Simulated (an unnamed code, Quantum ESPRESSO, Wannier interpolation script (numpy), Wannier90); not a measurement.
# TiCo: intrinsic Hall effects, part 2 of 3

Wanted: a Wannier model of TiCo with spin–orbit coupling, checked against the run, and its Hall response.

unnamed code; PBE, plane waves, spinors with spin–orbit coupling; Wannier interpolation.

So far. Step 2 (Self-consistent run): The run ends ferromagnetic, in the typed pattern.

### 4. Sums over the zone

Level of this step: Wannier interpolation of PBE plane-wave DFT on spinors with spin-orbit coupling, norm-conserving fully relativistic potentials; rigid bands, intrinsic parts; majority spin along the axis (Wannier interpolation script (numpy)).

Now the model is summed over the zone. Several meshes show the convergence; the finer ones use the symmetry of the state to skip equivalent points.

A script picks the subspace from the projections, lowers the spread by a short descent, and takes spin and orbital operators from the orthonormalised projections. Pairs of states closer than 0.02 eV are damped in the spin and orbital sums (the key broadening serves the optics alone). Meshes are rounded to multiples of the Wannier mesh, and the results are averaged over the point group, which imposes its zeros and equalities. The tops of the windows are set anew from the energies on the Wannier mesh. Vectors are given as (σ_yz, σ_zx, σ_xy). The axis is that of the majority spin, which the programs print as a positive magnetization (up less down electrons); the magnetic moment of electrons points against their spin, so papers that count along it give the other sign.

berry.in reads:

```
seed = w
model = projections
fermi_energy = 16.93799
temperature = 100
threads = 2
electrons = 13
moments = 0.000 -0.000 -0.038  -0.000 -0.000 0.926
meshes = 20 20 20  40 40 40  60 60 60
reduce_mesh = true
outer_window = 9.0 60.10
frozen_window = 9.0 19.94
subspace_iterations = 15
spread_steps = 150
start = atomic
broadening = 0.1
plane = -0.0 -0.5 -0.5  0 1 0  0 0 1
plane_points = 61
node_window = 0.2
node_mesh = 14
tight_binding_limit = true
bands_file = bands.tsv
path = 0 0 0  0 0.5 0  0.5 0.5 0  0 0 0  0.5 0.5 0.5  0 0.5 0
check_window = 1.5
```

Command:

```
$ python berry.py berry.in
```

The program printed:

```text
Wannier interpolation of Berry-phase quantities

 bands 86, functions 36, k-points 125 (5 5 5), neighbours 6
 states in the outer window: 62 to 68; frozen: 20 to 22
 subspace: Omega_I = 24.3502 A^2 after 15 iterations; least singular value of the projections 5.23e-02; spread descent 49 steps; share on the trial orbitals 0.9881
 total spread 39.4630 A^2
   n      centre (A)                     spread (A^2)
   1    0.0000    0.0000    0.0000     1.4647
   2    0.0000    0.0000    0.0000     1.4661
   3    0.0000    0.0000    0.0000     1.8885
   4    0.0000    0.0000    0.0000     1.8973
   5    0.0000    0.0000    0.0000     1.8885
   6    0.0000    0.0000    0.0000     1.8973
[...]
sums are averaged over 16 operations of the point group (8 with time reversal)
 Fermi level of the model for 13 electrons at 100 K: 16.9321 eV (-6 meV from the typed one)

 bands on the path within 1.5 eV of the Fermi level: miss against the run's own, r.m.s. 37.6 meV, largest 178 meV (1080 levels)
 model ready after 18 s

 anomalous Hall conductivity at the Fermi level (S/cm)
   mesh            T = 0: yz          zx          xy    |  T: yz          zx          xy       seconds   points summed
   20   20   20          0.0         0.0        86.4  |         0.0         0.0        60.5       9.9      8000
   40   40   40          0.0         0.0       -61.7  |         0.0         0.0        23.0      11.7      9375
   60   60   60          0.0         0.0        62.6  |         0.0         0.0        80.5      30.1     24500
 mesh 20 20 20: spin Hall z:xy x:yz y:zx      46.5     141.2      79.8; orbital    4206.5    4316.6    4307.0; Nernst   0.000   0.000  -0.974
 mesh 40 40 40: spin Hall z:xy x:yz y:zx      59.5     156.7     145.0; orbital    4220.5    4234.6    4236.4; Nernst   0.000   0.000   0.183
 mesh 60 60 60: spin Hall z:xy x:yz y:zx      32.6      96.1      91.9; orbital    4260.0    4294.5    4309.0; Nernst   0.000   0.000  -0.028
 without the off-diagonal position elements, mesh 40 40 40, at T:         0.0         0.0        24.1
 largest part removed by the averaging on the shifted mesh 20 20 20 (noise of model and mesh): ahc 12, shc 37, ohc 312

 at the Fermi level, T = 100 K: states below 13.002, density of states 1.667 /eV a cell
 anomalous Nernst conductivity yz zx xy (A/(m K)):     0.000     0.000    -0.028
 plasma energies xx yy zz (eV):    5.282    5.282    5.274
 spin moment of the model (muB):    0.000    0.000    0.879
 orbital moment about the atoms (muB):   0.0000   0.0000   0.0433
 spin Hall conductivity ((hbar/e) S/cm); rows current, columns field
   x         0.0        0.0        0.0
             0.0        0.0       96.1
             0.0      -91.9        0.0
   y         0.0        0.0      -96.1
             0.0        0.0        0.0
            91.9        0.0        0.0
   z         0.0       32.6        0.0
           -32.6        0.0        0.0
             0.0        0.0        0.0
 orbital (atom-centred) Hall conductivity ((hbar/e) S/cm); rows current, columns field
   x         0.0        0.0        0.0
             0.0        0.0     4294.5
             0.0    -4309.0        0.0
   y         0.0        0.0    -4294.5
             0.0        0.0        0.0
          4309.0        0.0        0.0
   z         0.0     4260.0        0.0
         -4260.0        0.0        0.0
             0.0        0.0        0.0
[...]
curvature map on 61 x 61 points: largest |Omega| x y z (A^2)        0.0        3.5        5.5

 touching points of neighbouring bands within 0.2 eV: 17 found (7 s; the search isn't exhaustive)
    k (fractional)              lower band  E-EF (eV)  Chern number
   0.0000  -0.1346  -0.3520       13      -0.085 line or unresolved
  -0.1346   0.0000  -0.3520       13      -0.085 line or unresolved
  -0.5000   0.5000  -0.1040       11       0.064       -2
   0.0000  -0.3520  -0.1346       13      -0.085 line or unresolved
  -0.3520   0.0000  -0.1346       13      -0.085 line or unresolved
  -0.0909  -0.3633   0.0000       14      -0.112 line or unresolved
  -0.3633  -0.0909   0.0000       14      -0.112 line or unresolved
   0.0000  -0.3520   0.1346       13      -0.085 line or unresolved
  -0.3520   0.0000   0.1346       13      -0.085 line or unresolved
   0.3520   0.0000   0.1346       13      -0.085 line or unresolved
   0.0000   0.3520   0.1346       13      -0.085 line or unresolved
  -0.1346   0.0000   0.3520       13      -0.085 line or unresolved
   0.0000  -0.1346   0.3520       13      -0.085 line or unresolved
   0.3520   0.0000  -0.1346       13      -0.085 line or unresolved
   0.0000   0.3520  -0.1346       13      -0.085 line or unresolved
   0.1346   0.0000  -0.3520       13      -0.085 line or unresolved
   0.0000   0.1346  -0.3520       13      -0.085 line or unresolved

 done after 91 s
```

The job ended after 91 s (2 threads of Arm Neoverse V2, shared host; peak memory 0.57 GiB; 2.6 min of CPU time).

The model follows the run's bands within 1.5 eV of the Fermi energy to 38 meV r.m.s. and 178 meV at worst, inside the 50 and 400 meV that were set as limits.

Wannier model against the run's bands. Electronic bands along the path, in eV, zero at the Fermi level of the self-consistent run; # counts the bands kept:

| point | #10 | #11 | #12 | #13 | #14 | #15 | #16 | #17 |
| --- | --- | --- | --- | --- | --- | --- | --- | --- |
| Γ | -1.35 | -1.31 | -1.28 | 0.48 | 0.48 | 1.03 | 1.03 | 2.76 |
| 0.47 of the way | -1.44 | -1.43 | -1.10 | -0.01 | 0.37 | 0.57 | 1.23 | 1.76 |
| X | -1.57 | -1.56 | -1.07 | -0.79 | -0.71 | -0.66 | 0.56 | 0.65 |
| 0.53 of the way | -1.64 | -1.31 | -1.17 | -0.96 | 0.27 | 0.54 | 0.61 | 1.16 |
| M | -0.74 | 0.06 | 0.41 | 0.57 | 0.58 | 0.61 | 0.62 | 1.33 |
| 0.47 of the way | -2.03 | -1.73 | -1.43 | 0.18 | 0.56 | 0.62 | 0.69 | 0.74 |
| Γ | -1.35 | -1.31 | -1.28 | 0.48 | 0.48 | 1.03 | 1.03 | 2.76 |
| 0.47 of the way | -1.97 | -1.95 | -1.90 | 0.55 | 0.55 | 1.09 | 1.10 | 1.68 |
| R | -2.06 | -2.05 | -2.05 | -1.42 | -1.42 | 0.21 | 0.21 | 3.28 |
| 0.47 of the way | -2.01 | -1.49 | -1.49 | -1.06 | -0.14 | 0.28 | 0.51 | 1.43 |
| X | -1.57 | -1.56 | -1.07 | -0.79 | -0.71 | -0.66 | 0.56 | 0.65 |

The same for DFT:

| point | #10 | #11 | #12 | #13 | #14 | #15 | #16 | #17 |
| --- | --- | --- | --- | --- | --- | --- | --- | --- |
| Γ | -1.35 | -1.31 | -1.28 | 0.48 | 0.48 | 1.03 | 1.03 | 2.76 |
| X | -1.59 | -1.58 | -1.03 | -0.81 | -0.72 | -0.68 | 0.57 | 0.65 |
| M | -0.79 | 0.18 | 0.36 | 0.49 | 0.50 | 0.54 | 0.55 | 1.30 |
| Γ | -1.35 | -1.31 | -1.28 | 0.48 | 0.48 | 1.03 | 1.03 | 2.76 |
| R | -2.09 | -2.09 | -2.08 | -1.38 | -1.38 | 0.26 | 0.26 | 3.31 |
| X | -1.59 | -1.58 | -1.03 | -0.81 | -0.72 | -0.68 | 0.57 | 0.65 |

On the meshes from coarse to fine the Hall conductivity along the spin axis at 100 K reads 61, 23 and 80 S/cm. The last step changes it by about 71 %, so the sum is not converged.

On the meshes from coarse to fine the spin Hall component z:xy at 100 K reads 46, 60 and 33 (hbar/e) S/cm. The last step changes it by about 83 %, so the sum is not converged.

T = 100 K, mesh [60, 60, 60]. Table of anomalous Hall conductivity, xy by shift of the Fermi energy, zero at the neutral filling:

shift of the Fermi energy (eV), anomalous Hall conductivity, xy (S/cm) and a bar from the least value:
```
    -1.50        254 ##################
    -1.40        -44 #############
    -1.30        -84 #############
    -1.20       -332 ########
    -1.10       -513 #####
    -1.00       -803 
    -0.90       -225 ##########
    -0.80        -66 #############
    -0.65        -70 #############
    -0.55       -212 ##########
    -0.45       -191 ###########
    -0.35       -157 ###########
    -0.25        -97 ############
    -0.15        -49 #############
    -0.05         73 ###############
     0.00         80 ###############
     0.05        116 ################
     0.15        132 ################
     0.25        207 ##################
     0.35        806 ############################
     0.45        458 ######################
     0.55        413 #####################
     0.65        150 #################
     0.80         58 ###############
     0.90        151 #################
     1.00        915 ##############################
     1.10        241 ##################
     1.20         95 ################
     1.30        454 ######################
     1.40        272 ###################
     1.50         15 ##############
```

T = 100 K, mesh [60, 60, 60]. Table of spin Hall conductivity, z:xy by shift of the Fermi energy, zero at the neutral filling:

shift of the Fermi energy (eV), spin Hall conductivity, z:xy ((hbar/e) S/cm) and a bar from the least value:
```
    -1.50        273 #################
    -1.40        120 ###########
    -1.30        107 ###########
    -1.20        234 ################
    -1.10        348 ####################
    -1.00        614 ##############################
    -0.90        209 ###############
    -0.80        132 ############
    -0.65        116 ###########
    -0.55        141 ############
    -0.45        105 ###########
    -0.35        110 ###########
    -0.25         87 ##########
    -0.15         55 #########
    -0.05         19 ########
     0.00         33 ########
     0.05         16 ########
     0.15         12 #######
     0.25         90 ##########
     0.35        197 ##############
     0.45        164 #############
     0.55        124 ############
     0.65         88 ##########
     0.80         12 #######
     0.90         52 #########
     1.00        136 ############
     1.10          2 #######
     1.20         -7 #######
     1.30       -184 
     1.40        -91 ###
     1.50        -39 #####
```

Sign(Ω) log10(1 + |Ω|/Å²), Ω along z of the filled states over k along [0.0, 1.0, 0.0] and k along [0.0, 0.0, 1.0].

Ten even steps from '0' (-0.288) to '9' (0.453), each cell a mean:
```
434444444433211112334444444434
444444443333211112333344444444
964444433332221122233334444469
654444433320101101023334444456
444333333332233332233333333444
443333333333333333333333333344
443322333333333333333333223344
443313333333333333333333313344
444344333333333333333333443444
444444333333333333333333444444
444444333333333333333333444444
444444333333333333333333444444
444444333333333333333333444444
444344333333333333333333443444
443313333333333333333333313344
443322333333333333333333223344
443333333333333333333333333344
444333333332233332233333333444
654444433320101101023334444456
964444433332221122233334444469
444444443333211112333344444444
434444444433211112334444444434
```
Columns: k along [0.0, 1.0, 0.0] from -0.5 to 0.5; rows upwards: k along [0.0, 0.0, 1.0] from -0.5 to 0.5.

Touching points found near the Fermi energy:

| k1 | k2 | k3 | lower band of the model | E - EF (eV) | Chern number (0: line or unresolved) |
| --- | --- | --- | --- | --- | --- |
| 0 | -0.1346 | -0.352 | 13 | -0.085 | 0 |
| -0.1346 | 0 | -0.352 | 13 | -0.085 | 0 |
| -0.5 | 0.5 | -0.104 | 11 | 0.064 | -2 |
| 0 | -0.352 | -0.1346 | 13 | -0.085 | 0 |
| -0.352 | 0 | -0.1346 | 13 | -0.085 | 0 |
| -0.0909 | -0.3633 | 0 | 14 | -0.112 | 0 |
| -0.3633 | -0.0909 | 0 | 14 | -0.112 | 0 |
| 0 | -0.352 | 0.1346 | 13 | -0.085 | 0 |
| -0.352 | 0 | 0.1346 | 13 | -0.085 | 0 |
| 0.352 | 0 | 0.1346 | 13 | -0.085 | 0 |
| 0 | 0.352 | 0.1346 | 13 | -0.085 | 0 |
| -0.1346 | 0 | 0.352 | 13 | -0.085 | 0 |
| 0 | -0.1346 | 0.352 | 13 | -0.085 | 0 |
| 0.352 | 0 | -0.1346 | 13 | -0.085 | 0 |
| 0 | 0.352 | -0.1346 | 13 | -0.085 | 0 |
| 0.1346 | 0 | -0.352 | 13 | -0.085 | 0 |
| 0 | 0.1346 | -0.352 | 13 | -0.085 | 0 |

Lorentzian half width 0.1 eV; sound only where both levels lie in the frozen window. Table of interband conductivity by photon energy:

| photon energy (eV) | Re xx = Re yy (S/cm) | Re zz (S/cm) | Re xy (S/cm) | Im xy (S/cm) |
| --- | --- | --- | --- | --- |
| 0.000 | 1207 | 1191 | 18 | 0 |
| 0.500 | 2649 | 2648 | -14 | 20 |
| 1.000 | 3048 | 3046 | -26 | -13 |
| 1.500 | 3702 | 3701 | 4 | 11 |
| 2.000 | 6171 | 6160 | -21 | 7 |
| 2.500 | 9256 | 9264 | -47 | 70 |
| 3.000 | 9743 | 9729 | -168 | -118 |
| 3.500 | 8725 | 8720 | 66 | -129 |
| 4.000 | 10345 | 10361 | 23 | 26 |
| 4.500 | 7908 | 7912 | 115 | -113 |
| 5.000 | 6754 | 6740 | 17 | 51 |
| 5.500 | 4348 | 4349 | 2 | 9 |
| 6.000 | 3074 | 3074 | -3 | 8 |

### 5. A second gauge

The Hall conductivity doesn't hang on the choice of functions if both span the same states, so a second set is a check.

berry.in reads:

```
seed = w
model = tb_file
fermi_energy = 16.93799
temperature = 100
threads = 2
electrons = 13
moments = 0.000 -0.000 -0.038  -0.000 -0.000 0.926
meshes = 20 20 20  40 40 40
all_quantities = false
reduce_mesh = true
bands_file = bands.tsv
path = 0 0 0  0 0.5 0  0.5 0.5 0  0 0 0  0.5 0.5 0.5  0 0.5 0
check_window = 1.5
```

Command:

```
$ python berry.py berry.in
```

The program printed:

```text
Wannier interpolation of Berry-phase quantities

 model read from w_tb: 36 functions, 307 lattice vectors, mesh 5 5 5
 total spread 29.5498 A^2
   n      centre (A)                     spread (A^2)
   1    0.0000    0.0000   -0.7028     1.0366
   2    0.0000    0.0000   -0.7066     1.0191
   3    0.0000   -0.7028    0.0000     1.0366
   4    0.0000   -0.7066    0.0000     1.0191
   5   -0.7028    0.0000    0.0000     1.0366
   6   -0.7066    0.0000    0.0000     1.0191
[...]
sums are averaged over 16 operations of the point group (8 with time reversal)
 Fermi level of the model for 13 electrons at 100 K: 16.9249 eV (-13 meV from the typed one)

 bands on the path within 1.5 eV of the Fermi level: miss against the run's own, r.m.s. 35.5 meV, largest 178 meV (1082 levels)
 model ready after 3 s

 anomalous Hall conductivity at the Fermi level (S/cm)
   mesh            T = 0: yz          zx          xy    |  T: yz          zx          xy       seconds   points summed
   20   20   20          0.0         0.0        31.1  |         0.0         0.0        32.8       3.7      8000
   40   40   40          0.0         0.0       -17.1  |         0.0         0.0        46.6       4.5      9375
 largest part removed by the averaging on the shifted mesh 20 20 20 (noise of model and mesh): ahc 14

 at the Fermi level, T = 100 K: states below 12.995, density of states 1.661 /eV a cell
 anomalous Nernst conductivity yz zx xy (A/(m K)):     0.000     0.000    -1.224

[...]
done after 11 s
```

Wall time 11 s (2 threads); peak memory 0.4 GiB.

Read from the output:

```yaml
miss_along_the_path_near_the_fermi_energy_r_m_s: 0.03549 eV
total_spread: 29.55 Å²
```

On the same mesh the Hall value goes from 23.0 to 46.6 S/cm, a change of 103 %, on a mesh that isn't converged, so noise and choice aren't told apart. The Nernst value goes from 0.18 to -1.2 A/(m K).

[end of part 2 of 3]

[Logs and program files are shortened in this print: banners, set-up blocks, solver, clock and traceback lines can be left out without a mark of their own.]

[Logs are printed without paths, hosts, clocks, repeated set-up lines and the standing remarks that a program may print on its own settings, such as how far it seeks lower states.]

[Hosts, paths, dates, database ids (printed as entryN), source tags and the programs' standing remarks are cut or masked in the printed files.]

[Where a cell is said to come from a database of computed structures, the database is the Materials Project.]

[Lattice constants of own cells that a recipe calls measured were typed without a cited source.]

[This study's Quantum ESPRESSO runs used version 7.5.]
